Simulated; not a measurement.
# Ta3N5 (Cmcm): band gap by G0W0 on PBE, part 2 of 2

Wanted: the gap of Ta3N5 (Cmcm) with a many-body correction, and the time that it takes.

PBE, then G0W0 on it, plane waves, PAW. Known limits of the many-body steps: finite bands, screening cutoff and k mesh; no spin-orbit coupling in G0W0.

So far. Step 2 (The PBE band structure): Over mesh and path the gap is 1.212 eV, from k = (0.143, 0.143, 0.000) to k = (-0.500, 0.500, 0.000). The least direct gap found is 1.479 eV, at k = (-0.250, 0.250, 0.000). On the 6×6×2 mesh alone the same run gives 1.262 eV, so that mesh misses an edge of PBE: 1.262 − 1.212 = +0.050 eV. The pressure in this cell is 5 GPa; the cell is kept. Step 3 (One-shot GW): Over 13 of 14 irreducible mesh points the G0W0 gap is 1.763 eV, from k = Γ to k = (-0.500, -0.500, 0.000).

In doubt: masses and optical values from hybrid runs of this build are listed as unsure (in some of the runs), which bears on the screening that GW takes from such a start.

## 4. Spin-orbit coupling

This run has two-component orbitals with spin-orbit coupling.

This step: DFT, PBE with spin-orbit coupling, plane waves, PAW.

input.yaml

```yaml
crystal:
  lattice:
    - [1.9431, -5.1059, 0.0]
    - [1.9431, 5.1059, 0.0]
    - [0.0, 0.0, 10.2624]
  atoms:
    - { symbol: Ta, position: [0.8029, 0.1971, 0.25] }
    - { symbol: Ta, position: [0.1971, 0.8029, 0.75] }
    - { symbol: Ta, position: [0.86545, 0.13455, 0.55906] }
    - { symbol: Ta, position: [0.13455, 0.86545, 0.05906] }
    - { symbol: Ta, position: [0.13455, 0.86545, 0.44094] }
    - { symbol: Ta, position: [0.86545, 0.13455, 0.94094] }
    - { symbol: "N", position: [0.23678, 0.76322, 0.25] }
    - { symbol: "N", position: [0.76322, 0.23678, 0.75] }
    - { symbol: "N", position: [0.95299, 0.04701, 0.11949] }
    - { symbol: "N", position: [0.04701, 0.95299, 0.61949] }
    - { symbol: "N", position: [0.04701, 0.95299, 0.88051] }
    - { symbol: "N", position: [0.95299, 0.04701, 0.38051] }
    - { symbol: "N", position: [0.69138, 0.30862, 0.07378] }
    - { symbol: "N", position: [0.30862, 0.69138, 0.57378] }
    - { symbol: "N", position: [0.30862, 0.69138, 0.92622] }
    - { symbol: "N", position: [0.69138, 0.30862, 0.42622] }
kpoints:
  mp_grid: { grid: [6, 6, 2] }
  band_path:
    path:
      - [0.0, 0.0, 0.0]
      - [-0.5, 0.5, 0.0]
      - [-0.2862064298, 0.7137935702, 0.0]
      - [0.2862064298, 0.2862064298, 0.0]
      - [0.0, 0.0, 0.5]
      - [0.2862064298, 0.2862064298, 0.5]
      - [-0.2862064298, 0.7137935702, 0.5]
      - [-0.5, 0.5, 0.5]
      - [0.1431032149, 0.1431032149, 0.0]
      - [-0.25, 0.25, 0.0]
    npoints: 1
hamiltonian:
  xc: pbe
scf:
  occupations: { method: fermi_dirac, width: 0.02 }
  n_extra_bands: 18
magnetization:
  noncollinear: true
  spin_orbit: true
output:
  forces: true
  stress: true
  eigenvalues: true
```

Launch:

```sh
$ dft run input.yaml --threads 3 --pin off --max-ram 64512MiB --backend cuda --events-out ev --progress --plain --runs-dir out --devices 1 --max-vram 24GiB  # rebuilt from the run's record
```

Run time: 9.8 s. Hardware: 1 × NVIDIA H100 80GB HBM3 (shared by 3 runs) with 3 threads of AMD EPYC 7R13 (Zen 3), shared host; peak memory 1.2 GiB; 18 s of CPU time.

This step gave:

| Property | Result |
| --- | --- |
| pressure | 4.978 GPa |
| gap | 1.224 eV |
| valence top at | k = (0.143, 0.143, 0.000) |
| conduction bottom at | Y |
| least direct gap | 1.473 eV |

Over mesh and listed points the gap is 1.224 eV, from k = (0.143, 0.143, 0.000) to k = (-0.500, 0.500, 0.000). The least direct gap found is 1.473 eV, at k = (-0.250, 0.250, 0.000). On the 6×6×2 mesh alone the same run gives 1.258 eV, so that mesh misses an edge of PBE+SOC: 1.258 − 1.224 = +0.034 eV. The pressure in this cell is 5 GPa; the cell is kept. PBE+SOC against PBE: 1.224 − 1.212 = +0.012 eV, with the same mesh, set of files (read in its fully relativistic form for the spin-orbit run) and cutoff, and both edges at the same k points. The spin-orbit run sees mesh and listed points alone, so its gap is an upper bound: the coupling can move an edge off these points, and the change over the zone, its sign included where it is small, is not known.

## 5. The runs together

Each gap is the least one over the points named; times are wall times on shared hosts, not benchmarks. A G0W0 time includes the run's own self-consistent start. Runs with listed points see these and the mesh alone, so an edge that moves elsewhere is missed. Rows marked * are further runs, not shown as steps, whose inputs differ from the G0W0 step on the same start in the columns given; solver thresholds can differ too. Symmetry makes (-0.500, 0.500, 0.000) and (-0.500, -0.500, 0.000) one point.

```tsv
level	mesh	files, cutoff	bands summed, screening	points	gap (eV)	valence top	conduction bottom	least direct gap (eV)	time
PBE	6×6×2	soft_2 PAW, 420 eV	-	mesh and path	1.212	(0.143, 0.143, 0.000)	(-0.500, 0.500, 0.000)	1.479	14 s
PBE+SOC	6×6×2	soft_2 PAW, 420 eV	-	mesh and listed points	1.224	(0.143, 0.143, 0.000)	(-0.500, 0.500, 0.000)	1.473	9.8 s
G0W0@PBE*	4×4×2	soft_2 PAW, 420 eV	364, 75 eV	13 of 14 irreducible mesh points	1.599	Γ	(-0.500, -0.500, 0.000)	1.843	19 s
G0W0@PBE	4×4×2	soft_2 PAW, 420 eV	913, 150 eV	13 of 14 irreducible mesh points	1.763	Γ	(-0.500, -0.500, 0.000)	1.992	75 s
G0W0@PBE*	4×4×2	soft_2 PAW, 420 eV	913, 150 eV, plasmon pole	13 of 14 irreducible mesh points	1.682	Γ	(-0.500, -0.500, 0.000)	1.917	2.1 min
```

## 6. Outcome

- PBE gap over mesh and path: 1.212 eV, from k = (0.143, 0.143, 0.000) to k = (-0.500, 0.500, 0.000)
- G0W0@PBE gap over 13 of 14 irreducible mesh points: 1.763 eV, from k = Γ to k = (-0.500, -0.500, 0.000)
- PBE+SOC gap over mesh and listed points: 1.224 eV
- GW settings: 4×4×2 mesh, 849 empty bands, screening to 150 eV
- known limits: finite bands, screening cutoff and k mesh; no spin-orbit coupling in G0W0

What this shows: Over 13 of 14 irreducible mesh points the G0W0 gap is 1.763 eV, from k = Γ to k = (-0.500, -0.500, 0.000). The PBE gap of this run on the mesh is 1.262 eV. The two states that bound the G0W0 gap lie that far apart at the start, so the correction of the gap is 1.763 − 1.262 = +0.501 eV. The valence state moves by 11.750 − 11.948 = −0.198 eV and the conduction state by 13.513 − 13.210 = +0.303 eV, on the run's own scale; with 364 bands the edge states move by +0.257 and +0.594 eV, so the split between the edges depends on the bands and cutoff. Over mesh and path, PBE puts the valence top at k = (0.143, 0.143, 0.000), where no G0W0 correction was computed. The G0W0 gap over the whole zone is therefore not known from this run; at its settings it can only be equal to or under the 1.763 eV found, and no correction is carried over from another point. For the start itself the gap is 1.212 eV over mesh and path and 1.262 eV on the mesh of the G0W0 run, in runs that differ in mesh (6×6×2 and 4×4×2). From 364 bands and 75 eV to 913 bands and 150 eV the gap moves by 1.763 − 1.599 = +0.164 eV; bands and screening cutoff rise together, so their parts are not told apart. Two runs can't test a law of convergence, so the limit is not known. With the plasmon pole model in place of the contour deformation model and all else as in the G0W0@PBE row with 913 bands, the gap differs by 1.682 − 1.763 = −0.081 eV. G0W0 on other starts in this series, not shown as steps and not all at these settings: 1.917 eV on r2SCAN (4×4×2, soft_2 PAW, 913 bands, 150 eV) and 2.136 eV on HSE06 (4×4×2, soft_2 PAW, 913 bands, 150 eV). PBE+SOC against PBE: 1.224 − 1.212 = +0.012 eV, with the same mesh, set of files (read in its fully relativistic form for the spin-orbit run) and cutoff, and both edges at the same k points. The spin-orbit run sees mesh and listed points alone, so its gap is an upper bound: the coupling can move an edge off these points, and the change over the zone, its sign included where it is small, is not known. What spin-orbit coupling does to the G0W0 levels was not computed, so no sum with the G0W0 gap is formed. The G0W0 runs are scalar-relativistic. No pair of G0W0 runs that differ in the mesh alone is shown (4×4×2 is a supercell whose nearest images lie 16 Å apart), so the error from the mesh is not known here. G0W0 is shown with one set of atomic data (soft_2 PAW), so the error from the files is not known here.

[Paths, hosts, dates, memory and timing lines, banners, echoed tables and standing remarks are left out of the program output.]

[Logs are printed without paths, hosts, clocks, repeated set-up lines and the standing remarks that a program may print on its own settings, such as how far it seeks lower states.]

[Runs of the session that timed out or met a known fault of the program may be left out.]

[Cells called generated may have been cut or substituted from an entry of the Crystallography Open Database or the Materials Project.]

[Hosts, paths, dates, database ids (printed as entryN), source tags and the programs' standing remarks are cut or masked in the printed files.]

[Where an RPA ε∞ is given, it is that of the G0W0 mesh and is not shown converged in it. Names of k-points follow the symmetry that the program found, which can be lower than the space group named. Band edges on a path are those of the sampled points; other points can move an edge, and change direct to indirect where valleys lie close.]

[Hybrid gaps are those of their k-mesh and are not shown converged in it.]
